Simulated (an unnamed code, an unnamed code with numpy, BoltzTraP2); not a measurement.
# Strain and the band edges of BaS, part 2 of 2

What does a small strain do to the gap and valleys of BaS? The cell was relaxed beforehand at this level; its volume lies 2.0 % over that of the starting entry.

unnamed code; DFT PBE, scalar-relativistic, plane waves, PAW.

So far. Step 6 (Strained cell: along z, +0.5 %): At this level the gap is 2.23 eV on the k-mesh of the self-consistent run, which can miss the band edges. Step 7 (Strained cell: along z, -0.5 %): The run ends at a pressure of 0.21 GPa.

### 8. Strained cell: shear along [111], +0.5 % (continued)

From the run's Fermi level; bands 1 to 8 are filled. Levels at the listed points:

```csv
k1,k2,k3,band 6 (eV),band 7 (eV),band 8 (eV),band 9 (eV),band 10 (eV),band 11 (eV)
0,0.5,0.5,-1.594,-1.252,-1.225,1.11,4.847,4.873
0.5,0,0.5,-1.594,-1.252,-1.225,1.11,4.847,4.873
0.5,0.5,0,-1.594,-1.252,-1.225,1.11,4.847,4.873
0,0,0,-1.146,-1.11,-1.11,2.458,2.768,2.875
```

The run ends at a pressure of -0.01 GPa.

### 9. Strained cell: shear along [111], -0.5 %

The opposite sign, so that central differences cancel the even orders.

The cell differs from the one that the last finished run ended in (a 4.569 → 4.523 Å, b 4.569 → 4.523 Å, c 4.569 → 4.523 Å, α 59.3 → 60.7°, β 59.3 → 60.7°, γ 59.3 → 60.7°).

Input file input.yaml:

```yaml
crystal:
  lattice:
    - [-0.0321439275, 3.1983207817, 3.1983207817]
    - [3.1983207817, -0.0321439275, 3.1983207817]
    - [3.1983207817, 3.1983207817, -0.0321439275]
  atoms:
    - { symbol: Ba, position: [0.0, 0.0, 0.0] }
    - { symbol: S, position: [0.5, 0.5, 0.5] }
kpoints:
  mp_grid: { grid: [6, 6, 6] }
hamiltonian:
  xc: pbe
scf:
  occupations: { method: gaussian, width: 0.01 }
  n_extra_bands: 8
output:
  forces: true
  stress: true
  eigenvalues: true
  eigenstates:
    kpoints: [[0.0, 0.5, 0.5], [0.5, 0.0, 0.5], [0.5, 0.5, 0.0], [0.0, 0.0, 0.0]]
  write_potential: true
  volumetric_format: npy
```

Run with:

```bash
$ dft run input.yaml --threads 2 --pin off --max-ram 5120MiB --backend cpu --events-out ev --progress --plain --runs-dir out
```

Numbers of over 12 decimals in the logs are rounded to 6 here.

Log:

```text
[...]
Crystal: 2 atoms, lattice volume = 66.419 Å³
Basis set: ecut = 420 eV, 1315 PW (Γ), exchange–correlation on 64×64×64 points (8 copies of the dense FFT grid, shifted against one another)
Bands: 16, of which v1, the nominal top of the filled ones, is band 8 counted from 1 (7 counted from 0)
Symmetry: 12 space group operations
[...]
k-points: 32 of 216
[...]
k-point 0: bands = [... 4 lower, -4.6517, 5.6009, 5.6009, 5.6355, 9.1968, 9.5287, 9.5287, 9.6596, ... 4 higher]
  k-point 1: bands = [... 4 lower, -4.2105, 4.9983, 5.2961, 5.3357, 9.5553, 9.9041, 9.9988, 10.1585, ... 4 higher]
  k-point 2: bands = [... 4 lower, -3.6875, 4.1406, 4.8166, 4.8690, 10.0498, 10.9085, 11.0201, 11.5942, ... 4 higher]
  k-point 31: bands = [... 4 lower, -3.4998, 3.7989, 4.5942, 4.5942, 11.1171, 11.2058, 11.9977, 11.9977, ... 4 higher]
[key lines of the parts left out:]
SCF converged after 7 iterations
Free energy (F): -6855.862875 eV
Fermi energy:    6.739996 eV
P = ⅓ Tr σ = -0.0081 GPa (-0.081 kbar)
```

Wall time 1.6 s (2 threads of Intel Xeon Platinum 8259CL at 2.50GHz (Skylake/Cascade Lake), shared host); peak memory 0.4 GiB.

From the run's Fermi level; bands 1 to 8 are filled. Levels at the listed points:

```
 k1   k2   k3  band 6 (eV)  band 7 (eV)  band 8 (eV)  band 9 (eV)  band 10 (eV)  band 11 (eV)
  0  0.5  0.5         -1.6       -1.258        -1.23        1.105         4.842         4.867
0.5    0  0.5         -1.6       -1.258        -1.23        1.105         4.842         4.867
0.5  0.5    0         -1.6       -1.258        -1.23        1.105         4.842         4.867
  0    0    0       -1.139       -1.139       -1.105        2.457         2.789         2.789
```

The run ends at a pressure of -0.01 GPa.

### 10. Deformation potentials

Levels of different cells share no zero. Differences between bands need none; single edges are taken against the potential at the nuclei and a deep semicore band.

This step: DFT PBE, scalar-relativistic, plane waves, PAW (unnamed code with numpy post-processing).

Numbers from this step:

```
bulk modulus                            : 41.8 GPa
conduction volume potential             : 5.087 eV, from the deepest semicore band
valence volume potential                : 3.717 eV, from the deepest semicore band
C11                                     : 89.8 GPa
C12                                     : 17.7 GPa
C44                                     : 18.7 GPa
shear deformation potential b           : -0.94 eV (Bir-Pikus, valence band at Γ)
shear deformation potential d           : -1.35 eV (Bir-Pikus, valence band at Γ)
Ξu of the X valleys                     : 0.656 eV, Herring-Vogt Xi_u of that conduction valley
effective acoustic potentials           : 5.11, 4.37 eV, electrons and holes, as the scattering model takes them: the volume part, with a shear part where a uniaxial potential or b and d were obtained; below cubic symmetry the r.m.s. over the strain directions that were run, each counted once
volume deformation potential of the gap : 1.37 eV, dE_gap/dlnV
pressure coefficient of the gap         : -32.8 meV/GPa
```

Central differences at +-0.005; hydro per unit volume strain; trig: xy = yz = xz; mean over a degenerate set; potential at the nuclei: smooth potential under a Gaussian of 0.2 Å, mean over atoms; neither reference gives absolute potentials. Deformation, by row:

| strain | band | point | kx (Å⁻¹) | ky (Å⁻¹) | kz (Å⁻¹) | dE/d(strain), from the electrostatic potential at the nuclei (eV) | the same from the deepest semicore band (eV) | lowest branch less the mean (eV) | highest branch less the mean (eV) |
| --- | --- | --- | --- | --- | --- | --- | --- | --- | --- |
| hydro | conduction | X | -0.977 | 0 | 0 | 3.779 | 5.087 | - | - |
| hydro | valence | Γ | 0 | 0 | 0 | 2.41 | 3.717 | 0 | 0 |
| zz | conduction | X | -0.977 | 0 | 0 | 3.552 | 4.871 | - | - |
| zz | conduction | X | 0 | 0 | -0.977 | 4.208 | 5.528 | - | - |
| zz | valence | Γ | 0 | 0 | 0 | 2.408 | 3.728 | -1.881 | 0.94 |
| trig | conduction | X | -0.977 | 0 | 0 | -0.011 | -0.003 | - | - |
| trig | valence | Γ | 0 | 0 | 0 | -0.002 | 0.006 | -4.677 | 2.338 |

One per cent more volume, by uniform scaling, moves the gap of 2.23 eV by +14 meV.

### 11. Summary of results

- bulk modulus: 41.8 GPa
- conduction volume potential: 5.087 eV, from the deepest semicore band
- valence volume potential: 3.717 eV, from the deepest semicore band
- C11: 89.8 GPa
- C12: 17.7 GPa
- C44: 18.7 GPa
- shear deformation potential b: -0.94 eV (Bir-Pikus, valence band at Γ)
- shear deformation potential d: -1.35 eV (Bir-Pikus, valence band at Γ)
- Ξu of the X valleys: 0.656 eV, Herring-Vogt Xi_u of that conduction valley
- effective acoustic potentials: 5.11, 4.37 eV, electrons and holes, as the scattering model takes them: the volume part, with a shear part where a uniaxial potential or b and d were obtained; below cubic symmetry the r.m.s. over the strain directions that were run, each counted once
- volume deformation potential of the gap: 1.37 eV, dE_gap/dlnV
- pressure coefficient of the gap: -32.8 meV/GPa

In words: The gap changes by 1.37 eV per unit of uniform volume strain, and by -33 meV per GPa of hydrostatic pressure. Uniform shrinking of the cell narrows the gap. Differences between bands need no reference. Shifts of a single edge depend on the reference, and neither one used here is absolute. Spin–orbit coupling is left out, which can shift and split bands of the heavier elements.

[Launcher and loader lines and one remark on files are left out of these logs.]

[Logs are printed without paths, hosts, clocks, repeated set-up lines and the standing remarks that a program may print on its own settings, such as how far it seeks lower states.]

[Hosts, paths, dates, database ids (printed as entryN), source tags and the programs' standing remarks are cut or masked in the printed files.]
